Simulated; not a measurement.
# Ba2ErSbO6: spectral function in the small cell's zone, part 3 of 3

Wanted: the spectral function A(k,E) of Ba2ErSbO6 along the parent's path. Spin–orbit coupling is left out of the bands unless a step names it.

DFT, LDA+U, plane-wave PAW, default files, scalar-relativistic (the session's first sound run).

So far, gap on the k-mesh (eV): step 2 (effective bands) 3.15.

In doubt: a part-filled 4f shell, where there is one, can sit in one of many states, so energies may not be the lowest and differences between runs may mislead; derivatives with an open 4f shell can jump between states, which bears on forces and vibrations.

## (3) With r²SCAN

This step: DFT, r2SCAN+U, plane-wave PAW, default files, scalar-relativistic.

The run is repeated with r²SCAN on the same cell, to see how much the levels hang on the functional.

input.yaml reads:

```yaml
crystal:
  lattice:
    - [0.0, 4.1985, 4.1985]
    - [4.1985, 0.0, 4.1985]
    - [4.1985, 4.1985, 0.0]
  atoms:
    - { symbol: Er, position: [0.5, 0.5, 0.5], spin: 3.0 }
    - { symbol: Ba, position: [0.75, 0.75, 0.75] }
    - { symbol: Ba, position: [0.25, 0.25, 0.25] }
    - { symbol: Sb, position: [0.0, 0.0, 0.0] }
    - { symbol: O, position: [0.765, 0.765, 0.235] }
    - { symbol: O, position: [0.235, 0.235, 0.765] }
    - { symbol: O, position: [0.765, 0.235, 0.765] }
    - { symbol: O, position: [0.235, 0.765, 0.765] }
    - { symbol: O, position: [0.235, 0.765, 0.235] }
    - { symbol: O, position: [0.765, 0.235, 0.235] }
magnetization:
  spin_polarized: true
kpoints:
  mp_grid: { grid: [6, 6, 6] }
scf:
  occupations: { method: fermi_dirac, width: 0.02 }
  n_extra_bands: 10
hamiltonian:
  xc: r2scan
  pseudopotentials: { kind: paw }
  hubbard: [{ species: Er, l: f, u_eff: 6 }]
output:
  forces: true
  stress: true
  eigenstates:
    kpoints:
      - [0.0, 0.0, 0.0]
      - [0.0625, 0.0, 0.0625]
      - [0.125, 0.0, 0.125]
      - [0.1875, 0.0, 0.1875]
      - [0.25, 0.0, 0.25]
      - [0.3125, 0.0, 0.3125]
      # [... 45 more points ...]
      - [-0.375, -0.375, 0.0]
      - [-0.4375, -0.4375, 0.0]
    e_range: [-12.0, 8.0]
    unfold: { supercell_matrix: [[0, 1, 1], [1, 0, 1], [1, 1, 0]] }
```

Command:

```sh
$ dft run input.yaml --threads 4 --pin off --max-ram 10240MiB --backend cpu --events-out ev --progress --plain --runs-dir out
```

Numbers of over 12 decimals in the logs are rounded to 6 here.

The log of the run:

```text
[...]
Crystal: 10 atoms, lattice volume = 148.017 Å³
Basis set: ecut = 500 eV, 3719 PW (Γ), exchange–correlation on 180×180×180 points (64 copies of the dense FFT grid, shifted against one another)
Bands: 57, of which v1, the nominal top of the filled ones, is band 47 counted from 1 (46 counted from 0)
Symmetry: 48 space group operations
[...]
k-points: 16 of 216
[...]
Starting moments: Σ|m| = 3 μB on 1 of 10 sites
[...]
SCF iter   1: F=—  HF=-33957.247811 eV  |F-HF|=—  |Δ(HF+E_count)|=         —  Δρ=2.06e-1 (↑6.33e-2 ↓2.06e-1)  dr2=1.40e2  dr2_τ=2.17e-1  dr2_m=8.49e0  M=0.355 μB ∫|m|=0.366 μB  β_m=0.30  ethr=3.10e-3  ⟨swp⟩=12.0  Hψ=9140  notcnv=0
[...]
spin=Collinear: Kerker preconditioning applied to the charge; magnetization (m = ρ↑ − ρ↓) channel mixes plain (no charge-response kernel on spin).
SCF iter   2: F=—  HF=-33961.473840 eV  |F-HF|=—  |Δ(HF+E_count)|=    4.23e0  Δρ=4.18e-1 (↑3.95e-2 ↓4.18e-1)  dr2=2.49e2  dr2_τ=4.13e-1  dr2_m=5.55e1  M=7.125 μB ∫|m|=7.145 μB  β_m=1.00  ethr=3.10e-3  ⟨swp⟩=8.8  Hψ=7014  notcnv=0  defer=100  κ⁻¹=1.0e0(r=1)
[...]
SCF iter   8: F=—  HF=-33949.981515 eV  |F-HF|=—  |Δ(HF+E_count)|=   7.68e-1  Δρ=2.15e-2 (↑2.15e-2 ↓1.81e-2)  dr2=5.70e-2  dr2_τ=9.19e-3  dr2_m=5.30e-1  M=3.000 μB ∫|m|=3.078 μB  β_m=1.20  ethr=1.45e-4  ⟨swp⟩=4.6  Hψ=4556  notcnv=0  defer=116
[...]
spin-set hold released at iteration 8 (site moments contracting): the magnetisation degrees of freedom join the quasi-Newton model from the next iteration; the mixer history was flushed
SCF iter   9: F=—  HF=-33950.841260 eV  |F-HF|=—  |Δ(HF+E_count)|=   8.60e-1  Δρ=3.04e-3 (↑9.84e-4 ↓3.04e-3)  dr2=3.02e-2  dr2_τ=3.89e-3  dr2_m=4.11e-3  M=3.000 μB ∫|m|=3.025 μB  β_m=1.20  ethr=6.13e-5  ⟨swp⟩=4.2  Hψ=4701  notcnv=0  defer=125  κ⁻¹=1.0e0(r=1)
[...]
SCF iter  22: F=-33951.014185 eV  HF=-33951.014185 eV  |F-HF|=1.18e-8  |Δ(HF+E_count)|=   5.54e-8  Δρ=1.37e-6 (↑1.37e-6 ↓1.36e-6)  dr2=3.55e-9  dr2_τ=1.06e-10  dr2_m=2.76e-11  M=3.000 μB ∫|m|=3.024 μB  ethr=1.86e-11  ⟨swp⟩=4.9  Hψ=6635  notcnv=0
SCF 1 converged in 22 iterations: F = -33951.014185 eV  dr2 = 3.55e-9
[...]
Symmetry: 12 space group operations
k-points: 32 of 216
[...]
Starting moments: Σ|m| = 3 μB on 1 of 10 sites; this step starts from the density that it was given
iter 1 solved again at ethr=2.17e-11 eV; its pass at ethr=1.08e-6 eV (dr2=2.02e-8 eV) is discarded
[...]
SCF iter   7: F=-33952.695251 eV  HF=-33952.695251 eV  |F-HF|=2.12e-9  |Δ(HF+E_count)|=    0.00e0  Δρ=5.85e-7 (↑5.85e-7 ↓4.67e-7)  dr2=2.06e-9  dr2_τ=3.12e-11  dr2_m=1.25e-10  M=3.000 μB ∫|m|=3.059 μB  ethr=2.17e-12  ⟨swp⟩=2.8  Hψ=14940  notcnv=0
SCF 2 converged in 7 iterations: F = -33952.695251 eV  dr2 = 2.06e-9
[...]
SCF iter   2: F=-33952.695251 eV  HF=-33952.695251 eV  |F-HF|=5.60e-10  |Δ(HF+E_count)|=  4.22e-10  Δρ=2.43e-7 (↑2.41e-7 ↓2.43e-7)  dr2=7.10e-10  dr2_τ=2.74e-12  dr2_m=4.28e-12  M=3.000 μB ∫|m|=3.059 μB  ethr=2.21e-12  ⟨swp⟩=8.3  Hψ=13656  notcnv=0
SCF 3 converged in 2 iterations: F = -33952.695251 eV  dr2 = 7.10e-10
Symmetry: 4 space group operations
k-points: 68 of 216
[...]
SCF iter   3: F=-33952.695251 eV  HF=-33952.695251 eV  |F-HF|=3.71e-10  |Δ(HF+E_count)|=   1.10e-8  Δρ=3.93e-7 (↑3.22e-7 ↓3.93e-7)  dr2=5.43e-10  dr2_τ=7.56e-12  dr2_m=2.91e-11  M=3.000 μB ∫|m|=3.059 μB  ethr=1.08e-10  ⟨swp⟩=2.3  Hψ=22232  notcnv=0
an SCF along what the orbitals of the run's state read of its open shells (or to have them read: on a GPU, or by another smearing), with 44 of the crystal's symmetry operations given up (68 k-points in place of 16), reached no lower state that the run goes on to. This is no proof of a minimum
Symmetry: 6 space group operations
k-points: 40 of 216
[...]
SCF iter   2: F=-33952.695250 eV  HF=-33952.695250 eV  |F-HF|=5.86e-8  |Δ(HF+E_count)|=   4.71e-7  Δρ=2.98e-6 (↑1.60e-6 ↓2.98e-6)  dr2=1.37e-8  dr2_τ=1.29e-10  dr2_m=1.38e-9  M=3.000 μB ∫|m|=3.059 μB  ethr=1.08e-10  ⟨swp⟩=3.7  Hψ=17782  notcnv=0
[...]
Symmetry: 24 space group operations
k-points: 18 of 216
[...]
SCF iter   4: F=-33952.672741 eV  HF=-33952.672742 eV  |F-HF|=4.67e-7  |Δ(HF+E_count)|=   1.60e-3  Δρ=1.97e-5 (↑1.21e-5 ↓1.97e-5)  dr2=6.91e-7  dr2_τ=2.96e-8  dr2_m=6.26e-8  M=3.000 μB ∫|m|=3.065 μB  ethr=9.86e-7  ⟨swp⟩=1.3  Hψ=4893  notcnv=0
an SCF from an earlier converged SCF that another search, or another magnetic order, replaced, along what its orbitals showed of its open shells (or to have them read), with 24 of the crystal's symmetry operations given up (18 k-points in place of 16), reached no lower state that the run goes on to. This is no proof of a minimum
NSCF: frozen V_eff on 53 k-points
SCF converged after 2 iterations
Stability not told: the lowest value that the SCF's own minimisation read on its close, 1.2e-1 (residual 2.1e-3), is positive but too near zero to vouch for directions that it does not look along: no lower mode is shown, and none is ruled out
Magnetization: 3.0000 μB (48.0000 up, 45.0000 down)
Absolute magnetization: 3.0534 μB (∫|ρ↑−ρ↓|, with the PAW one-centre terms)
[...]
Per-site moments (μB) at R_I (Å): [(2.972109, 0.917897), (0.000511753, 1.225727), (0.000511753, 1.225727), (-0.000346834, 0.8139841875), (-0.00389459, 0.813984), (-0.00389459, 0.8139841875), (-0.00389459, 0.813984), (-0.00389459, 0.813984), (-0.00389459, 0.8139841875), (-0.00389459, 0.8139841875)]
Free energy (F): -33952.695251 eV
[...]
Internal energy: -33952.695251 eV  (E = F + TS)
E sigma→0 (E₀):  -33952.695251 eV
Fermi energy:    12.320175 eV
[...]
--- Forces (eV/Å), atoms counted from 1 ---
  atom   1  Er     0.00000000    -0.00000000    -0.00000000
  atom   2  Ba     0.00528910    -0.00528910     0.00528910
  atom   3  Ba    -0.00528910     0.00528910    -0.00528910
  atom   4  Sb     0.00000000     0.00000000    -0.00000000
  atom   5  O      0.00097464    -0.00097464    -0.50658641
  atom   6  O     -0.00097464     0.00097464     0.50658641
  atom   7  O     -0.00097464    -0.50658641    -0.00097464
  atom   8  O     -0.50658641    -0.00097464     0.00097464
  atom   9  O      0.00097464     0.50658641     0.00097464
  atom  10  O      0.50658641     0.00097464    -0.00097464
  max |Σ_I F_I| component: 1.32e-17 eV/Å
--- Stress (GPa, compression-positive) ---
        1.465778      -0.052166       0.052166
       -0.052166       1.465778      -0.052166
        0.052166      -0.052166       1.465778
  P = ⅓ Tr σ = 1.4658 GPa (14.658 kbar)
--- Band table (eV; the first three rows and the last of 64) ---
  k-point 0 ↑: bands = [... 43 lower, 9.4456, 9.4600, 9.9205, 9.9205, 9.9220, 14.6666, 15.2105, 15.2105, ... 6 higher]
  k-point 1 ↑: bands = [... 43 lower, 9.4180, 9.4293, 9.7986, 9.7994, 9.8585, 15.0954, 15.4957, 15.4961, ... 6 higher]
  k-point 2 ↑: bands = [... 43 lower, 9.2579, 9.2617, 9.6549, 9.6652, 9.7076, 15.9292, 15.9674, 15.9687, ... 6 higher]
  k-point 31 ↓: bands = [... 43 lower, 9.5428, 9.5524, 15.6587, 15.9769, 15.9995, 16.2262, 16.8873, 16.9516, ... 6 higher]
Occupation matrices written to <dir>
```

It took 6.4 min on 4 threads of Arm Neoverse V2, shared host; peak memory 3.9 GiB; 25 min of CPU time.

Numbers from this step:

```yaml
free_energy: -33952.6953 eV
fermi_energy: 12.32 eV
magnetization: 3 μB
absolute_magnetization: 3.053 μB
pressure: 1.466 GPa
gap_on_the_k_mesh: 4.745 eV
```

A(k,E), total, spin up over k along the path and E. Zero: valence-band maximum.

Values in eV⁻¹, 12 rows by 16 columns, each cell a mean:
```
2.30 2.15 0.67 0.58 0.37 1.05 2.55 2.23 2.18 1.22 1.89 1.25 0.86 1.30 1.38 0.52
1.23 0.31 0.32 0.14 0.30 0.11 0.54 1.33 0.17 0.11 0.33 0.18 0.12 0.34 0.25 0.27
0.08 0.05 0.04 0.04 0.04 0.04 0.06 0.09 0.05 0.04 0.05 0.04 0.04 0.05 0.04 0.04
0.06 0.05 0.05 0.05 0.05 0.05 0.06 0.07 0.05 0.05 0.07 0.06 0.05 0.06 0.06 0.05
0.21 0.14 0.11 0.15 0.25 0.17 0.19 0.22 0.19 0.28 0.67 0.35 0.14 0.42 0.45 0.29
3.37 2.50 2.15 2.08 1.95 2.21 2.94 3.37 2.46 2.35 1.82 2.19 2.22 1.97 2.03 1.95
0.82 1.94 2.38 2.36 2.36 2.19 1.45 0.82 2.08 2.45 3.00 2.69 2.50 2.68 2.78 2.43
1.33 1.13 1.23 1.20 1.51 1.02 0.91 1.37 0.41 0.46 0.77 0.63 0.73 1.03 0.78 1.39
1.58 1.70 1.53 1.66 1.42 1.85 1.89 1.53 2.25 1.95 1.34 1.69 1.88 1.40 1.52 1.44
1.14 1.14 1.14 1.14 1.12 1.14 1.14 1.14 1.14 1.13 1.08 1.11 1.14 1.11 1.10 1.12
0.33 0.37 0.41 0.43 0.46 0.42 0.35 0.33 0.38 0.47 0.49 0.49 0.43 0.45 0.50 0.47
0.06 0.05 0.05 0.05 0.06 0.05 0.05 0.06 0.04 0.05 0.08 0.06 0.05 0.07 0.06 0.06
```
Columns: k along the path (Å⁻¹) from 0 to 5.66 (not evenly spaced); rows upwards: E (eV) from -9.30 to 6.72.

Peaks of A(k,E) at the labelled points: for each region the eleven nearest the zero at most, each over 6 % of that point's highest, and the highest may be left out; weight and spread sum the levels within three half widths or 0.3 eV, so near peaks share levels. Peaks of the spectral function, the first 40 of 41 rows:

| point | weight on | E (eV) | A (1/eV) | weight near the peak | rms spread of levels (eV) |
| --- | --- | --- | --- | --- | --- |
| Γ | total | -7.76 | 1.562 | 0.705 | 0.013 |
| Γ | total | -6.2 | 3.406 | 1.539 | 0.007 |
| Γ | total | -4.96 | 4.6 | 2.079 | 0.022 |
| Γ | total | -3.9 | 5.14 | 5.872 | 0.217 |
| Γ | total | -3.52 | 7.937 | 5.91 | 0.208 |
| Γ | total | -2.04 | 2.043 | 0.752 | 0.029 |
| Γ | total | -1 | 12.93 | 5.629 | 0.012 |
| Γ | total | -0.5 | 11.88 | 5.407 | 0.038 |
| Γ | total | 4.8 | 3.453 | 1.254 | 0.035 |
| Γ | total | 5.3 | 9.254 | 3.985 | 0 |
| Γ | total | 6 | 10.59 | 6.261 | 0.088 |
| X | total | -6.22 | 3.338 | 1.517 | 0.018 |
| X | total | -4.98 | 4.359 | 2.044 | 0.041 |
| X | total | -3.68 | 5.718 | 4.722 | 0.238 |
| X | total | -2.3 | 3.672 | 2.011 | 0.15 |
| X | total | -1.98 | 3.35 | 5.446 | 0.322 |
| X | total | -1.54 | 9.531 | 9.969 | 0.234 |
| X | total | -1.2 | 12.98 | 10.93 | 0.249 |
| X | total | 5.24 | 2.138 | 1.019 | 0.054 |
| X | total | 6.08 | 3.474 | 1.504 | 0.035 |
| M | total | -6.22 | 3.267 | 1.483 | 0.018 |
| M | total | -4.98 | 4.157 | 1.956 | 0.041 |
| M | total | -3.64 | 3.904 | 4.811 | 0.262 |
| M | total | -3.22 | 6.418 | 3.786 | 0.141 |
| M | total | -2 | 11.02 | 6.33 | 0.152 |
| M | total | -1.1 | 5.325 | 4.726 | 0.209 |
| M | total | -0.8 | 6.478 | 4.501 | 0.172 |
| M | total | -0.06 | 4.442 | 1.908 | 0.003 |
| M | total | 5.24 | 2.031 | 0.981 | 0.054 |
| M | total | 6.08 | 3.307 | 1.496 | 0.035 |
| R | total | -7.76 | 2.799 | 1.295 | 0.013 |
| R | total | -6.2 | 3.237 | 1.461 | 0.007 |
| R | total | -4.96 | 4.22 | 1.921 | 0.022 |
| R | total | -3.9 | 3.467 | 3.128 | 0.222 |
| R | total | -3.52 | 3.737 | 3.09 | 0.226 |
| R | total | -2.02 | 19.11 | 9.248 | 0.028 |
| R | total | -1 | 1.603 | 0.371 | 0.012 |
| R | total | 0 | 12.39 | 5.72 | 0.003 |
| R | total | 4.78 | 1.699 | 0.746 | 0.035 |
| R | total | 6 | 6.144 | 2.739 | 0.057 |

Edge weights, by row:

| state (among the solved points) | E (eV) | k1 | k2 | k3 | weight |
| --- | --- | --- | --- | --- | --- |
| valence top | 0 | 0.5 | 0.5 | 0.5 | 0.953 |
| valence top | 0 | 0 | 0 | 0 | 0.047 |
| conduction bottom | 4.745 | 0 | 0 | 0 | 0.63 |
| conduction bottom | 4.745 | 0.5 | 0.5 | 0.5 | 0.37 |

Levels are drawn here with a half width of 0.15 eV, so heights of A(k,E) don't compare between steps with other widths.

The two runs compared:

| quantity | this run | base run | difference |
| --- | --- | --- | --- |
| gap on the k-mesh (eV) | 4.7446 | 3.1454 | 1.60 |

The two runs differ clearly in the gap on the k-mesh: 4.74 eV against 3.15 eV.

At this level the gap is 4.74 eV on the k-mesh of the self-consistent run, which can miss the band edges. The cell carries a net spin moment of 3.00 μB and an absolute one of 3.05 μB. Forces of up to 0.51 eV/Å remain, so this geometry is not at rest at this level.

## (4) Another try

In this try the input is made faulty on purpose, to show what that does.

This step: DFT, LDA+U, plane-wave PAW, default files, scalar-relativistic; changed: basis.ecutwfc = 30, scf.max_iter = 100.

input.yaml, the sections that differ from step 3:

```yaml
scf:
  occupations: { method: fermi_dirac, width: 0.02 }
  n_extra_bands: 10
  max_iter: 100
hamiltonian:
  xc: lda
  pseudopotentials: { kind: paw }
  hubbard: [{ species: Er, l: f, u_eff: 6 }]
output:
  forces: true
  stress: true
  eigenstates:
    kpoints:
      - [0.0, 0.0, 0.0]
      - [0.25, 0.0, 0.25]
      - [0.5, 0.0, 0.5]
      - [0.5, 0.25, -0.25]
      - [0.5, 0.5, 0.0]
      - [0.375, 0.375, -0.25]
      # [... 7 more points ...]
      - [-0.375, 0.25, -0.375]
      - [-0.25, -0.25, 0.0]
    e_range: [-12.0, 8.0]
    unfold: { supercell_matrix: [[0, 1, 1], [1, 0, 1], [1, 1, 0]] }
basis:
  ecutwfc: 30
# crystal, magnetization, kpoints: as in step 3
```

The log of the run:

```text
Error: inconsistent input (scf.n_extra_bands, basis.ecutwfc, kpoints): n_bands = 57 exceeds the smallest per-k basis n_pw = 52 (k-point 3, counted from 0 among those solved) — raise basis.ecutwfc or lower scf.n_extra_bands
```

Wall time 0.19 s (4 threads); peak memory 0.11 GiB.

The run ended with an error.

The program's message: “Error: inconsistent input (scf.n_extra_bands, basis.ecutwfc, kpoints): n_bands = 57 exceeds the smallest per-k basis n_pw = 52 (k-point 3, counted from 0 among those solved) — raise basis.ecutwfc or l …”

The change that led to it: basis.ecutwfc = 30.

## (5) Summary of results

* least gap of the main run, on its meshes and path: 3.15 eV
* valence top among the solved points: 0.00 eV, weight 0.95 at (0.50, 0.50, 0.50) of the small cell's zone
* conduction bottom among the solved points: 3.15 eV, weight 0.50 at (0.75, 0.75, 0.75) of the small cell's zone
* weight of the stored levels near the edges (6 eV each way at most) held by levels of under half a state: 9 %, in 4.6 levels a point
* strongest listed peak within 13 eV of the zero, at 1486.7 eV: 5.0 eV binding, mostly Er 4f
* strongest listed peak within 13 eV of the zero, at 21.2 eV: 0.9 eV binding, mostly O 2p
* Er 4f centre of the filled part: -4.60 eV (11.1 states an atom)

What this shows: In Ba2ErSbO6, 58 % of the unfolded weight of the stored levels near the edges (6 eV each way at most) lies in levels of weight 0.8 or more, which follow one band of the small cell, and 9 % in levels under 0.5 (counting the strongest levels, 40 or so a point); close or degenerate levels can share a band's weight without a visible splitting, and the cell has a gap of 3.15 eV. At 21.2 eV the valence spectrum has its highest listed peaks within 8.65 eV at 0.9 eV (O 2p), 1.7 eV (O 2p) and 4.1 eV (O 2p). At 1486.7 eV the valence spectrum has its highest listed peaks within 13 eV at 3.3 eV (Er 4f), 5.0 eV (Er 4f), 5.8 eV (Er 4f) and 10.2 eV (Ba 5p). The shell named is the one with most of the intensity, cross sections included, not always the one with most states there. In the main run, from 1486.7 eV towards hard X-rays the Ba 5s share grows by 8 points, as its cross section falls more slowly with photon energy than those of the shells it gains on. With r²SCAN, the gap moves from 3.15 to 4.74 eV. The state is magnetic, reached from one typed start; no other magnetic start was tried. Band theory can't give the multiplets or the screened and unscreened peaks that open f shells show in photoemission, so the f part is a rough guide. Spin–orbit coupling is left out, which matters for the heavy atoms here. Semilocal Kohn–Sham gaps are too small. The cell isn't relaxed at this level (forces up to 0.73 eV/Å). The small cell is a construct: the lattice that results if the sites told apart by the superstructure are taken as alike. No such crystal need exist. Point labels of the unfolded spectra are those of the small cell's ideal zone; band tables of other cells use their own zones, and a strained cell shifts the points a little. In an ordered cell, fractional weights come from the new period, which folds the small cell's bands onto each other and mixes them.

[Logs are printed without paths, hosts, clocks, repeated set-up lines and the standing remarks that a program may print on its own settings, such as how far it seeks lower states.]

[Hosts, paths, dates, database ids (printed as entryN), source tags and the programs' standing remarks are cut or masked in the printed files.]

[Maps of the electrostatic potential energy from the program leave out the sawtooth potential of an applied field or a dipole correction, so their vacuum need not be flat; work functions include it.]
